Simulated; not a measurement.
# PbSe (Clausthalite, Fm-3m): modes against biaxial strain in the (111) plane, part 2 of 3

Aim: how do the optical modes of PbSe (Clausthalite, Fm-3m) shift and split under this strain?

DFT PBE, scalar-relativistic, plane waves, PAW; PAW set soft_1.

So far. Step 3 (Tight relaxation): The forces vanish by symmetry and the pressure is 0.004 GPa, within the tolerances set. The cell now holds 30.05 Å³/atom.

In doubt: the program warns that the response may not be converged on this k-mesh (step 4), which bears on the force constants and all frequencies.

## (4) Zone-centre response at rest

The modes at rest are the reference of the series, and the response to a field gives the dielectric tensor and the Born charges.

Contents of input.yaml:

```yaml
crystal:
  lattice:
    - [0.0, 3.1088987797, 3.1088987797]
    - [3.1088987797, 0.0, 3.1088987797]
    - [3.1088987797, 3.1088987797, 0.0]
  atoms:
    - { symbol: Se, position: [0.5, 0.5, 0.5] }
    - { symbol: Pb, position: [0.0, 0.0, 0.0] }
kpoints:
  mp_grid: { grid: [16, 16, 16] }
hamiltonian:
  xc: pbe
  pseudopotentials: { kind: paw, paw: { folder: soft_1 } }
scf:
  occupations: { method: fixed }
output:
  eigenvalues: true
phonons:
  method: dfpt
  dielectric: true
  rigid_motions: translations
```

Launch:

```bash
$ dft run input.yaml --threads 4 --pin off --max-ram 10240MiB --backend cpu --events-out ev --progress --plain --runs-dir out
```

Numbers of over 12 decimals in the logs are rounded to 6 here.

What it wrote:

```text
[...]
Crystal: 2 atoms, lattice volume = 60.097 Å³
Basis set: ecut = 420 eV, 1211 PW (Γ), exchange–correlation on 60×60×60 points (8 copies of the dense FFT grid, shifted against one another)
Bands: 19, of which v1, the nominal top of the filled ones, is band 15 counted from 1 (14 counted from 0)
Symmetry: 48 space group operations
k-points: 349 of 4096 (irreducible under 8 space group operations, time reversal used)
[...]
SCF iter   1: F=—  HF=-17379.154922 eV  |F-HF|=—  |Δ(HF+E_count)|=         —  Δρ=2.14e-2  dr2=4.64e-1  ethr=3.10e-3  ⟨swp⟩=5.0  Hψ=27525  notcnv=0  defer=561
[...]
SCF iter   9: F=-17379.051282 eV  HF=-17379.051282 eV  |F-HF|=3.64e-12  |Δ(HF+E_count)|=  6.98e-10  Δρ=1.21e-7  dr2=8.86e-12  ethr=1.00e-12  ⟨swp⟩=8.6  Hψ=40107  notcnv=0
SCF 1 converged in 9 iterations: F = -17379.051282 eV  dr2 = 8.86e-12
[...]
DFPT response loops at Γ: preconditioner auto → none (the input reference at scf.mixing.eps_inf says where Resta's filter doesn't serve); β = 0.50; Broyden in place of MSR1
── the response to a field inside a basis, on 16×16×16 k-points: an SCF that follows is theirs, and a resumed run solves both again ──
Bands: 16, of which v1, the nominal top of the filled ones, is band 15 counted from 1 (14 counted from 0)
k-points: 408 of 4096 (irreducible under 12 space group operations)
[...]
Eigensolver: Dense (408 Hₖ)
SCF iter   1: F=—  HF=-17379.046947 eV  |F-HF|=—  |Δ(HF+E_count)|=         —  Δρ=9.79e-5  dr2=1.33e-6  ethr=1.00e-1
[...]
SCF iter   3: F=-17379.046949 eV  HF=-17379.046949 eV  |F-HF|=7.28e-12  |Δ(HF+E_count)|=   5.13e-7  Δρ=1.10e-5  dr2=4.10e-8  ethr=1.13e-9
SCF 1 converged in 3 iterations: F = -17379.046949 eV  dr2 = 4.10e-8
[...]
WARN: field response: ε∞ stands inside a basis, on 16×16×16 points; the force constants stand on the 16×16×16 k-mesh, whose period is 13.65 times the interband length at k = (0.0000, 0.0000, -0.5000), direct gap 0.440 eV, under 14: take them and everything formed from them as unconverged, and compare with a denser kpoints.mp_grid
SCF converged after 9 iterations
Free energy (F): -17379.051282 eV
[...]
Internal energy: -17379.051282 eV  (E = F + TS)
E sigma→0 (E₀):  -17379.051282 eV
Fermi energy:    8.178268 eV
[...]
--- Band table (eV; the first three rows and the last of 349) ---
  k-point 0: bands = [... 11 lower, 1.8350, 6.5437, 6.5437, 6.5437, 12.8218, 12.8218, 12.8218, 14.8357]
  k-point 1: bands = [... 11 lower, 1.7469, 6.5531, 6.5531, 6.6048, 12.5013, 12.6413, 12.6413, 14.7634]
  k-point 2: bands = [... 11 lower, 1.5029, 6.5815, 6.5815, 6.7694, 11.8217, 12.2062, 12.2062, 14.6467]
  k-point 348: bands = [... 11 lower, 0.3597, 4.3288, 4.3288, 7.5077, 10.1402, 13.1277, 13.1277, 15.8628]
--- Phonons (Γ-DFPT): 2 representative perturbations + reference, on 349 of 4096 k-points (Σ response iterations 6) ---
  k mesh reduced under 8 symmetry operations, with k and −k counted as one. Each operation leaves every solved perturbation unchanged. A smaller set is not considered because the run solves the response to a homogeneous field
  ASR residual: 2.174e-4 → 0.000e0 eV/Å²; symmetrization residual: 2.465e-6 eV/Å²
  ASR residual per site (eV/Å²): 2.88e-5 2.17e-4
  Γ frequencies (cm⁻¹): 0.00 0.00 0.00 31.06 31.06 31.06
  ε∞ (high-frequency dielectric tensor):
       20.038891    -0.000000     0.000000
       -0.000000    20.038891     0.000000
        0.000000     0.000000    20.038891
  ε⁰ (static dielectric tensor: ions relaxed, cell fixed):
      364.250048     0.000000    -0.000000
        0.000000   364.250048     0.000000
       -0.000000     0.000000   364.250048
  ε⁰ − ε∞ (ionic part):
      344.211157     0.000000    -0.000000
        0.000000   344.211157     0.000000
       -0.000000     0.000000   344.211157
  softest optical mode at Γ: 31.06 cm⁻¹; the repairs (sum rule, projections) moved no ω² at Γ by more than (0.58 cm⁻¹)²
  Born effective charges Z* (e; rows j = field, columns β = displacement):
    site 0:
        -4.81533   -0.00000   -0.00000
         0.00000   -4.81533   -0.00000
         0.00000    0.00000   -4.81533
    site 1:
         4.81533    0.00000    0.00000
        -0.00000    4.81533    0.00000
        -0.00000   -0.00000    4.81533
  Z* charge neutrality: 6.072e-4 e pre-enforcement
  solved inside a basis spanned on kpoints, on 16×16×16 k-points, its susceptibility summed on 20×20×20: ε∞ is read to err by 8.6e-2, Z* by 2.9e-2 e (field_mesh: kpoints solves on kpoints); Z* is corrected for what the basis lacks
  optical modes at Γ without the LO–TO term, one row a degenerate level:
      ω (cm⁻¹)  modes    IR ((D/Å)²/amu)
         31.06      3            28.0675
  optical modes at Γ + LO–TO along q̂ = [1.0000, 0.0000, 0.0000]:
      ω (cm⁻¹)  modes    IR ((D/Å)²/amu)
         31.06      2            18.7117
        132.42      1             9.3558
  optical modes at Γ + LO–TO along q̂ = [0.0000, 1.0000, 0.0000]:
      ω (cm⁻¹)  modes    IR ((D/Å)²/amu)
         31.06      2            18.7117
        132.42      1             9.3558
  optical modes at Γ + LO–TO along q̂ = [0.0000, 0.0000, 1.0000]:
      ω (cm⁻¹)  modes    IR ((D/Å)²/amu)
         31.06      2            18.7117
        132.42      1             9.3558
```

The job ended after 88 s (4 threads of Arm Neoverse V2, shared host; peak memory 1.7 GiB; 5.7 min of CPU time).

In the SCF lines HF is the Harris–Foulkes energy and dr2 the Hartree energy of the density residual, in eV; the loop may stop once dr2 is under the threshold and the program's other checks hold. Hψ counts applications of the Hamiltonian.

This step gave:

```
sum-rule residual before enforcement                    : 2.17e-4 eV/Å²
miss of the charge sum rule                             : 6.07e-4 e
estimated error of the dielectric tensor                : 0.08564
estimated error of the Born charges                     : 0.02892 e
point group                                             : m-3m
highest optical mode at the zone centre (no LO-TO term) : 31.06 cm⁻¹
lowest optical zone-centre mode                         : 31.06 cm⁻¹
mean high-frequency dielectric constant                 : 20.04
largest Born charge (third of the trace)                : -4.815 e
mean static dielectric constant                         : 364.2
top of the zone-centre spectrum with the field          : 132.4 cm⁻¹
```

Without the LO-TO term. Patterns of degenerate modes are one choice out of their space. The modes at Γ (shares of kinetic energy by element, %):

```
mode  frequency (cm⁻¹)  symmetry  Se %  Pb %
   1               0.0  acoustic    28    72
   2               0.0  acoustic    28    72
   3               0.0  acoustic    28    72
   4              31.1       T1u    72    28
   5              31.1       T1u    72    28
   6              31.1       T1u    72    28
```

Displacements in mode 5 (31.1 cm⁻¹), the largest set to 1:
```
Se1  1.00  0.00  0.00
Pb2 -0.38  0.00  0.00
```

Optical modes at the zone centre, without and with the macroscopic field of the longitudinal modes; each column is sorted by frequency, so a row need not hold one and the same mode. Modes with and without the field, by row:

```
rank among optical modes  no field (cm⁻¹)  q along (1, 0, 0) (cm⁻¹)
                       1             31.1                      31.1
                       2             31.1                      31.1
                       3             31.1                     132.4
```

Born charge (rows field, columns displacement) (e), principal values of the symmetric part by kind of site:

```
atom  atoms with these values    low  middle   high   mean
 Se1                        1  -4.82   -4.82  -4.82  -4.82
 Pb2                        1   4.82    4.82   4.82   4.82
```

In full for Se1:

```
-4.82  0.00  0.00
 0.00 -4.82  0.00
 0.00  0.00 -4.82
```

High-frequency dielectric tensor:

```
20.04  0.00  0.00
 0.00 20.04  0.00
 0.00  0.00 20.04
```

Static dielectric tensor (ions relaxed, fixed cell):

```
364.2   0.0   0.0
  0.0 364.2   0.0
  0.0   0.0 364.2
```

Transverse modes. Infrared lines, with heights relative to the strongest:

```
position (cm⁻¹)  label  relative intensity
             31    T1u                 100
```

Before it was imposed, the acoustic sum rule was missed by 2.2e-4 eV/Å² and the charge sum rule by 6.1e-4 e. Small misses are needed for a sound result but don't prove that mesh and cutoff are converged. The lowest optical mode is real, 31.1 cm⁻¹.

The log warns of the k mesh: “the force constants stand on the 16×16×16 k-mesh, whose period is 13.65 times the interband length at k = (0.0000, 0.0000, -0.5000), direct gap 0.440 eV, under 14: take them and everything formed from them as unconverged”. So the frequencies of this run count as unconverged too.

## (5) Relaxation of a member: biaxial strain of -2 % in the (111) plane

The cell takes a biaxial strain of -2 % in the (111) plane. The strained lengths are held, while the rest of the cell and the atoms relax.

Contents of input.yaml:

```yaml
crystal:
  lattice:
    - [0.0624504553, 3.1091712594, 3.1091712594]
    - [3.1091712594, 0.0624504553, 3.1091712594]
    - [3.1091712594, 3.1091712594, 0.0624504553]
  atoms:
    - { symbol: Se, position: [0.5, 0.5, 0.5] }
    - { symbol: Pb, position: [0.0, 0.0, 0.0] }
  conventional_axes: [[-1, 1, 0], [0, -1, 1], [1, 1, 1]]
kpoints:
  mp_grid: { grid: [16, 16, 16] }
hamiltonian:
  xc: pbe
  pseudopotentials: { kind: paw, paw: { folder: soft_1 } }
scf:
  occupations: { method: gaussian, width: 0.02 }
output:
  forces: true
  stress: true
  eigenvalues: true
relax:
  adjacent_minimum: "off"
  f_tol: 0.001
  max_steps: 60
  cell: { stress_tol: 0.01, fix: [a, b, gamma] }
```

What it wrote:

```text
[...]
Crystal: 2 atoms, lattice volume = 58.302 Å³
Basis set: ecut = 420 eV, 1135 PW (Γ), exchange–correlation on 60×60×60 points (8 copies of the dense FFT grid, shifted against one another)
Bands: 19, of which v1, the nominal top of the filled ones, is band 15 counted from 1 (14 counted from 0)
Symmetry: 12 space group operations
[...]
k-points: 417 of 4096
[...]
k-point 416: bands = [... 11 lower, -0.2470, 7.2724, 7.2724, 8.6699, 9.0771, 10.4955, 10.4955, 16.9804]
--- Relaxed structure (3 steps of the walk, 3 accepted, 1 SCFs on fresh bases) ---
[...]
cell:  # Å, volume = 58.8845 Å³
    - [0.083384, 3.130105, 3.130105]
    - [3.130105, 0.083384, 3.130105]
    - [3.130105, 3.130105, 0.083384]
  atoms:
    - { symbol: Se, position: [0.500000, 0.500000, 0.500000] }
    - { symbol: Pb, position: [0, 0, 0] }
[key lines of the parts left out:]
SCF converged after 7 iterations
Free energy (F): -17379.040473 eV
Fermi energy:    8.734717 eV
P = ⅓ Tr σ = 0.9735 GPa (9.735 kbar)
```

Run time: 22 s. Hardware: 4 threads; peak memory 0.68 GiB.

Step by step:

```
step  energy less that of the first step (eV)  largest force component (eV/Å)  pressure (GPa)  volume (Å³)
   1                                   0.0000                          0.0000            1.50        58.30
   2                                  -0.0013                          0.0000            0.90        58.97
   3                                  -0.0013                          0.0000            0.97        58.88
  4*                                  -0.0014                          0.0000            0.97        58.88
```

Relaxation steps marked * repeat the geometry before them on a plane-wave basis chosen anew for their cell, so energy and pressure can jump there.

Forces are held to the 12 operations that the run works with; a distortion that breaks them can't arise in this run.

```
conventional cell, symmetrised  before   after  change
                         a (Å)   4.309   4.309  -0.0 %
                         b (Å)   4.309   4.309  -0.0 %
                         c (Å)  10.879  10.987  +1.0 %
              volume (Å³/atom)   29.15   29.44  +1.0 %
```

Final coordinates:

```cif
data_structure
_symmetry_space_group_name_H-M 'P 1'
_symmetry_Int_Tables_number 1
_cell_length_a 4.4274
_cell_length_b 4.4274
_cell_length_c 4.4274
_cell_angle_alpha 58.234
_cell_angle_beta 58.234
_cell_angle_gamma 58.234
_cell_volume 58.88
loop_
_atom_site_label
_atom_site_type_symbol
_atom_site_fract_x
_atom_site_fract_y
_atom_site_fract_z
_atom_site_occupancy
Se1 Se 0.50000 0.50000 0.50000 1
Pb2 Pb 0.00000 0.00000 0.00000 1
```

This step gave:

- pressure: 0.9735 GPa
- volume per atom: 29.44 Å³
- gap on the k-mesh: 0.1329 eV

The forces vanish by symmetry.

## (6) Zone-centre modes of the member: biaxial strain of -2 % in the (111) plane

The zone-centre modes follow for biaxial strain of -2 % in the (111) plane.

input.yaml, the sections that differ from step 5:

```yaml
crystal:
  lattice:
    - [0.0833838856, 3.1301046897, 3.1301046897]
    - [3.1301046897, 0.0833838856, 3.1301046897]
    - [3.1301046897, 3.1301046897, 0.0833838856]
  atoms:
    - { symbol: Se, position: [0.5, 0.5, 0.5] }
    - { symbol: Pb, position: [0.0, 0.0, 0.0] }
output:
  eigenvalues: true
phonons:
  method: dfpt
# kpoints, hamiltonian, scf: as in step 5
# relax: removed
```

What it wrote:

```text
[...]
Crystal: 2 atoms, lattice volume = 58.884 Å³
Basis set: ecut = 420 eV, 1165 PW (Γ), exchange–correlation on 60×60×60 points (8 copies of the dense FFT grid, shifted against one another)
Bands: 19, of which v1, the nominal top of the filled ones, is band 15 counted from 1 (14 counted from 0)
Symmetry: 12 space group operations
k-points: 1098 of 4096 (irreducible under 2 space group operations, time reversal used)
[...]
SCF iter   1: F=—  HF=-17379.138408 eV  |F-HF|=—  |Δ(HF+E_count)|=         —  Δρ=2.13e-2  dr2=4.42e-1  ethr=3.10e-3  ⟨swp⟩=7.1  Hψ=109376  notcnv=0
[...]
SCF iter   9: F=-17379.040473 eV  HF=-17379.040473 eV  |F-HF|=7.28e-12  |Δ(HF+E_count)|=  1.82e-11  Δρ=6.22e-8  dr2=1.20e-12  ethr=1.00e-12  ⟨swp⟩=6.1  Hψ=101489  notcnv=0
SCF 1 converged in 9 iterations: F = -17379.040473 eV  dr2 = 1.20e-12
[...]
DFPT response loops at Γ: preconditioner auto → Resta (q_TF=auto, 2.438 Å⁻¹)  ε∞=21.3 (no band partly filled); β = 1.00, the filter's whole step (`scf.mixing.beta` (0.50) is not read by the response loops at its default; to damp them type it under 1.00, their step now; it binds the ground state too); Broyden in place of MSR1
SCF converged after 9 iterations
Free energy (F): -17379.040473 eV
[...]
Internal energy: -17379.040473 eV  (E = F + TS)
E sigma→0 (E₀):  -17379.040473 eV
Fermi energy:    8.734717 eV
[...]
--- Band table (eV; the first three rows and the last of 1098) ---
  k-point 0: bands = [... 11 lower, 2.1712, 6.5634, 6.8847, 6.8847, 13.1701, 13.1701, 13.2356, 14.7941]
  k-point 1: bands = [... 11 lower, 2.0803, 6.5850, 6.8917, 6.9350, 12.8368, 12.9823, 13.0323, 14.8866]
  k-point 2: bands = [... 11 lower, 1.8286, 6.6365, 6.9132, 7.0802, 12.1280, 12.5325, 12.5547, 14.9549]
  k-point 1097: bands = [... 11 lower, -0.2470, 7.2724, 7.2724, 8.6699, 9.0771, 10.4955, 10.4955, 16.9804]
[...]
ASR residual: 1.536e-4 → 0.000e0 eV/Å²; symmetrization residual: 1.159e-5 eV/Å²
  ASR residual per site (eV/Å²): 4.76e-5 1.54e-4
  Γ frequencies (cm⁻¹): 0.00 0.00 0.00 25.13 48.44 48.44
  non-analytic LO–TO correction: not included (Born effective charges unavailable; polar crystals: no LO–TO splitting at Γ)
```

It took 70 s on 4 threads; peak memory 3.2 GiB; 4.4 min of CPU time.

Numbers from this step:

| Quantity | Value |
| --- | --- |
| sum-rule residual before enforcement | 1.54e-4 eV/Å² |
| point group | -3m |
| highest optical mode at the zone centre (no LO-TO term) | 48.44 cm⁻¹ |
| lowest optical zone-centre mode | 25.13 cm⁻¹ |

Without the LO-TO term. Patterns of degenerate modes are one choice out of their space. The modes at Γ (shares of kinetic energy by element, %):

```
mode  frequency (cm⁻¹)  symmetry  Se %  Pb %
   1               0.0  acoustic    28    72
   2               0.0  acoustic    28    72
   3               0.0  acoustic    28    72
   4              25.1       A2u    72    28
   5              48.4        Eu    72    28
   6              48.4        Eu    72    28
```

Displacements in mode 4 (25.1 cm⁻¹), the largest set to 1:
```
Se1  1.00  1.00  1.00
Pb2 -0.38 -0.38 -0.38
```

Displacements in mode 5 (48.4 cm⁻¹), the largest set to 1:
```
Se1  1.00 -0.42 -0.58
Pb2 -0.38  0.16  0.22
```

Without the LO-TO term the lowest optical mode is real, 25.1 cm⁻¹, and the highest lies at 48.4 cm⁻¹.

## (7) A member of the series: biaxial strain of +4 % in the (111) plane

The cell takes a biaxial strain of +4 % in the (111) plane. The strained lengths are held, while the rest of the cell and the atoms relax.

input.yaml, the sections that differ from step 6:

```yaml
crystal:
  lattice:
    - [-0.1458994035, 3.0873553274, 3.0873553274]
    - [3.0873553274, -0.1458994035, 3.0873553274]
    - [3.0873553274, 3.0873553274, -0.1458994035]
  atoms:
    - { symbol: Se, position: [0.5, 0.5, 0.5] }
    - { symbol: Pb, position: [0.0, 0.0, 0.0] }
  conventional_axes: [[-1, 1, 0], [0, -1, 1], [1, 1, 1]]
output:
  forces: true
  stress: true
  eigenvalues: true
relax:
  adjacent_minimum: "off"
  f_tol: 0.001
  max_steps: 60
  cell: { stress_tol: 0.01, fix: [a, b, gamma] }
# kpoints, hamiltonian, scf: as in step 6
# phonons: removed
```

What it wrote:

```text
[...]
Crystal: 2 atoms, lattice volume = 63.025 Å³
Basis set: ecut = 420 eV, 1229 PW (Γ), exchange–correlation on 60×60×60 points (8 copies of the dense FFT grid, shifted against one another)
Bands: 19, of which v1, the nominal top of the filled ones, is band 15 counted from 1 (14 counted from 0)
Symmetry: 12 space group operations
[...]
k-points: 417 of 4096
[...]
k-point 416: bands = [... 11 lower, -0.4936, 6.3158, 6.3158, 7.2961, 7.8155, 9.1461, 9.1461, 16.2557]
--- Relaxed structure (3 steps of the walk, 3 accepted, 1 SCFs on fresh bases) ---
[...]
cell:  # Å, volume = 62.3517 Å³
    - [-0.167361, 3.065894, 3.065894]
    - [3.065894, -0.167361, 3.065894]
    - [3.065894, 3.065894, -0.167361]
  atoms:
    - { symbol: Se, position: [0.500000, 0.500000, 0.500000] }
    - { symbol: Pb, position: [0, 0, 0] }
[key lines of the parts left out:]
SCF converged after 6 iterations
Free energy (F): -17379.012441 eV
Fermi energy:    7.755268 eV
P = ⅓ Tr σ = -1.6684 GPa (-16.684 kbar)
```

It took 24 s on 4 threads; peak memory 0.69 GiB.

Step by step:

```
step  energy less that of the first step (eV)  largest force component (eV/Å)  pressure (GPa)  volume (Å³)
   1                                   0.0000                          0.0000           -2.06        63.02
   2                                  -0.0013                          0.0000           -1.71        62.43
   3                                  -0.0013                          0.0000           -1.67        62.35
  4*                                  -0.0012                          0.0000           -1.67        62.35
```

Relaxation steps marked * repeat the geometry before them on a plane-wave basis chosen anew for their cell, so energy and pressure can jump there.

The run keeps the 12 symmetry operations that it works with, so distortions that break them were not tested.

```
conventional cell, symmetrised  before   after  change
                         a (Å)   4.573   4.573  +0.0 %
                         b (Å)   4.573   4.573  +0.0 %
                         c (Å)  10.442  10.331  -1.1 %
              volume (Å³/atom)   31.51   31.18  -1.1 %
```

Final coordinates:

```
Se Pb
1.0
    -0.16736    3.06589    3.06589
     3.06589   -0.16736    3.06589
     3.06589    3.06589   -0.16736
Se Pb
1 1
Cartesian
  2.9822 2.9822 2.9822
  0.0000 0.0000 0.0000
```

This step gave:

```yaml
pressure: -1.668 GPa
volume_per_atom: 31.18 Å³
gap_on_the_k_mesh: 0.1239 eV
```

The forces vanish by symmetry.

The cell shrank by 1.1 % in volume.

[end of part 2 of 3]

[Logs are printed without paths, hosts, clocks, repeated set-up lines and the standing remarks that a program may print on its own settings, such as how far it seeks lower states.]

[Hosts, paths, dates, database ids (printed as entryN), source tags and the programs' standing remarks are cut or masked in the printed files.]
